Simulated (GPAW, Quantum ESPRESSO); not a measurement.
# Near-edge structure at the O K edge of SrIrO3 (Pnma), part 4 of 4

Aim: the O K edge of SrIrO3 (Pnma) by two routes, a Lanczos recursion (XSpectra) and a sum over empty bands (GPAW), to see which features are robust.

Quantum ESPRESSO 7.5 and GPAW 26.7.0; core-hole supercells, plane-wave PAW LDA.

So far. Step 6 (Spectrum with XCH, O atom 9 (Quantum ESPRESSO)): The total-energy difference is 533.25 eV. One term is added: -8.83 eV, since the hole is spin-paired here and a spin-polarised one costs that much less in the free atom (computed apart). The photon energy is then 524.42 eV. The functional leaves an error in such absolute values: in the free atom LDA prices this hole 4.1 eV below PBE (computed apart), and PBE is itself good to a few eV.

## Step 10: Spectrum with XCH, O atom 9 (GPAW) (continued)

Level of this step: X-ray absorption from dipole matrix elements to empty bands, plane-wave PAW LDA (GPAW).

The O K spectrum, O atom 9, excited-electron core hole (neutral cell) (energy from the lowest empty level; intensity scaled to a mean of 1 over the first 20 eV; polarised curves are means over the symmetry-equivalent atoms):

```tsv
E (eV)	isotropic	ε ∥ x	ε ∥ y	ε ∥ z
-2.0	0.00	0.00	0.00	0.00
-1.5	0.00	0.00	0.00	0.00
-1.0	0.00	0.00	0.00	0.00
-0.5	0.03	0.03	0.03	0.03
0.0	0.24	0.23	0.24	0.24
0.5	0.92	1.03	0.72	1.01
1.0	1.47	1.95	0.56	1.89
1.5	1.08	1.56	0.18	1.49
2.0	0.74	1.08	0.11	1.04
2.5	0.99	1.45	0.11	1.42
3.0	1.10	1.61	0.09	1.59
3.5	1.27	1.87	0.08	1.86
4.0	1.03	1.50	0.10	1.49
4.5	0.69	0.90	0.22	0.95
5.0	0.96	0.95	0.67	1.25
5.5	1.58	1.48	1.39	1.88
6.0	1.88	1.80	1.90	1.94
6.5	1.78	1.63	2.03	1.68
7.0	1.59	1.37	2.00	1.41
7.5	1.50	1.28	2.00	1.22
8.0	1.39	1.26	1.81	1.09
8.5	1.28	1.34	1.42	1.09
9.0	1.34	1.53	1.16	1.32
9.5	1.39	1.58	1.03	1.57
10.0	1.27	1.40	0.88	1.53
10.5	1.09	1.20	0.77	1.29
11.0	1.01	1.14	0.79	1.11
11.5	1.04	1.17	0.89	1.05
12.0	1.08	1.21	0.99	1.04
12.5	1.09	1.20	1.04	1.05
13.0	1.06	1.11	1.04	1.03
13.5	0.97	0.98	0.99	0.96
14.0	0.85	0.82	0.89	0.84
14.5	0.72	0.70	0.78	0.70
15.0	0.63	0.61	0.68	0.59
15.5	0.57	0.56	0.62	0.52
16.0	0.54	0.53	0.60	0.49
16.5	0.52	0.50	0.59	0.48
17.0	0.51	0.47	0.58	0.49
17.5	0.50	0.44	0.57	0.50
18.0	0.49	0.42	0.55	0.49
18.5	0.48	0.43	0.54	0.49
19.0	0.50	0.45	0.55	0.49
19.5	0.53	0.50	0.59	0.50
20.0	0.59	0.57	0.66	0.53
20.5	0.65	0.64	0.76	0.56
21.0	0.72	0.69	0.87	0.60
21.5	0.78	0.73	0.97	0.63
22.0	0.81	0.73	1.05	0.65
22.5	0.83	0.72	1.10	0.66
23.0	0.83	0.70	1.11	0.66
23.5	0.81	0.67	1.09	0.66
24.0	0.79	0.66	1.05	0.67
24.5	0.77	0.64	0.99	0.67
25.0	0.75	0.64	0.93	0.69
25.5	0.74	0.64	0.87	0.71
26.0	0.74	0.64	0.83	0.74
26.5	0.75	0.66	0.81	0.79
27.0	0.77	0.68	0.80	0.84
27.5	0.80	0.72	0.80	0.90
28.0	0.84	0.76	0.81	0.95
28.5	0.88	0.82	0.82	1.00
29.0	0.93	0.89	0.84	1.05
29.5	0.97	0.97	0.85	1.10
30.0	1.02	1.05	0.87	1.14
30.5	1.07	1.13	0.90	1.17
31.0	1.11	1.20	0.93	1.19
31.5	1.14	1.25	0.97	1.20
32.0	1.16	1.27	1.01	1.20
```

Main maxima below 24 eV (height): 1.0 eV (1.47), 3.6 eV (1.28), 6.1 eV (1.88), 9.4 eV (1.39), 12.4 eV (1.09) and 22.7 eV (0.83). 

The total-energy difference is 533.45 eV. With the free-atom term of -8.83 eV for this edge, the photon energy is 524.62 eV.

## Step 11: The two programs side by side

The line shapes differ (Lorentzian half width 0.4 eV up to 4 eV, rising linearly to 1.75 eV at 25 eV (not a setting of the program: the run's 0.4 eV curve was folded afterwards with a further Lorentzian above 4 eV), against Gaussian full width 0.9 eV up to 4 eV, rising linearly to 3.5 eV at 25 eV), so both get a further Gaussian of 1.5 eV full width before they are compared; the Lorentzian tails remain.

```tsv
E (eV)	XSpectra	GPAW
-2.00	0.09	0.00
-1.25	0.14	0.02
-0.50	0.29	0.18
0.25	0.63	0.62
1.00	0.97	1.03
1.75	1.04	1.02
2.50	1.06	1.00
3.25	1.15	1.08
4.00	1.16	1.02
4.75	1.19	1.05
5.50	1.42	1.43
6.25	1.58	1.69
7.00	1.54	1.61
7.75	1.42	1.45
8.50	1.33	1.36
9.25	1.28	1.32
10.00	1.19	1.23
10.75	1.09	1.10
11.50	1.03	1.06
12.25	1.00	1.06
13.00	0.96	1.02
13.75	0.87	0.90
14.50	0.76	0.74
15.25	0.67	0.62
16.00	0.61	0.55
16.75	0.58	0.52
17.50	0.56	0.50
18.25	0.55	0.50
19.00	0.55	0.51
19.75	0.58	0.57
20.50	0.62	0.65
21.25	0.66	0.74
22.00	0.69	0.80
22.75	0.71	0.82
23.50	0.70	0.81
24.25	0.69	0.78
25.00	0.68	0.76
25.75	0.68	0.75
26.50	0.70	0.76
27.25	0.72	0.79
28.00	0.74	0.84
28.75	0.77	0.91
29.50	0.80	0.97
30.25	0.82	1.04
31.00	0.84	1.10
31.75	0.84	1.14
```

```tsv
	XSpectra	GPAW
k mesh of the spectrum	5×5×4	5×5×3
cutoff (eV)	680	500
highest intensity below 16 eV after the common broadening, eV (height)	6.4 (1.58)	6.4 (1.69)
zero, corrected photon energy (eV)	524.4	524.6
core time, hole field and spectrum	76 min	–
```

## Step 12: Against the measurement

Features are paired by their description (first, strongest, rising edge, steepest rise) or, failing that, by nearness after a common offset; their character isn't checked.

XSpectra LDA (Lorentzian half width 0.4 eV up to 4 eV, rising linearly to 1.75 eV at 25 eV (not a setting of the program: the run's 0.4 eV curve was folded afterwards with a further Lorentzian above 4 eV)):

| measured feature | measured (eV) | computed feature | computed (eV) | difference (eV) |
| --- | --- | --- | --- | --- |
| O K edge, peak A (Ir dxz/dyz with apical O 2p) | 529 | first maximum | 525.6 | -3.4 |

GPAW LDA (Gaussian full width 0.9 eV up to 4 eV, rising linearly to 3.5 eV at 25 eV):

| measured feature | measured (eV) | computed feature | computed (eV) | difference (eV) |
| --- | --- | --- | --- | --- |
| O K edge, peak A (Ir dxz/dyz with apical O 2p) | 529 | first maximum | 525.6 | -3.4 |

## Step 13: Outcome

```yaml
absorber_and_edge: O K, atom 9 of the ground-state input (counted from 1)
surroundings: 2 Ir at 2.06 Å (bent, 154°, site symmetry 1)
highest_intensity_below_16_ev_xspectra_narrow_line: 6.2 eV above the zero, height 1.79
photon_energy_of_the_zero_with_the_added_terms: 524.4 eV (raw 533.2 eV; LDA puts this hole about 4 eV below PBE, itself good to a few eV)
```

What this shows: XSpectra LDA lies 3.4 eV below the measured energy; the functional alone would put it 4 eV low, so against PBE it would lie 1 eV above. GPAW LDA lies 3.4 eV below the measured energy; the functional alone would put it 4 eV low, so against PBE it would lie 1 eV above. Energy scales of different experiments differ by up to about 1 eV. The two programs agree closely: 7 % r.m.s. remains over the first 14 eV after a relative shift of 0.2 eV, and their photon-energy zeros differ by 0.2 eV. In XSpectra the O K edge of atom 9, with 2 Ir at 2.06 Å (bent, 154°, site symmetry 1), has its highest intensity of the first 16 eV at 6.2 eV above the zero, near 531 eV in photon energy (LDA puts this hole about 4 eV below PBE, itself good to a few eV), 1.8 times the mean level of the first 20 eV (Lorentzian half width 0.4 eV). In XSpectra, at the O K edge of atom 9 polarisation matters most near 3.6 eV, where the curves differ by 1.5 on this scale. 3 further runs of this session are left out of this account as redundant. The unit cell's mesh shows no gap over 0.35 eV. That is right for a metallic compound; for a small-gap or correlated insulator it would be the fault of the functional or of the assumed magnetic order, and the hole would be screened too well. The crystal has 2 inequivalent O sites and not all are shown here, while a measurement adds them all. The holes are only 5.6 Å apart, so the shape is probably not converged with cell size; no larger cell was run here. The structure is a computed Materials Project entry and may be a hypothetical form.

Run times and hardware (LDA, SrIrO3, 20 atoms, core hole XCH), all on 4 MPI ranks of Arm Neoverse V1, shared host:

| program | run | k-mesh | cutoff | spectrum's k-mesh | empty bands | wall time |
| --- | --- | --- | --- | --- | --- | --- |
| Quantum ESPRESSO's pw.x | SCF | 5×5×3 | 50 Ry | – | – | 9.5 min |
| Quantum ESPRESSO's xspectra.x | absorption spectrum | 5×5×4 | 50 Ry | – | – | 9.6 min |

Each time is that of one step. Some steps read the files of earlier runs, which need not all be listed here.

[Banner, clock and machine lines of the logs are left out without a mark of their own.]

[Logs are printed without paths, hosts, clocks, repeated set-up lines and the standing remarks that a program may print on its own settings, such as how far it seeks lower states.]

[Hosts, paths, dates, database ids (printed as entryN), source tags and the programs' standing remarks are cut or masked in the printed files.]

[Lists of maxima count a maximum above −3 eV only where it reaches 4 % of the highest in the window and stands out from its surroundings by 2 % of it (1.5 % where it reaches 55 %); shoulders and weaker maxima are passed over, and of the rest the first, up to two pre-edge ones and the few strongest are named.]
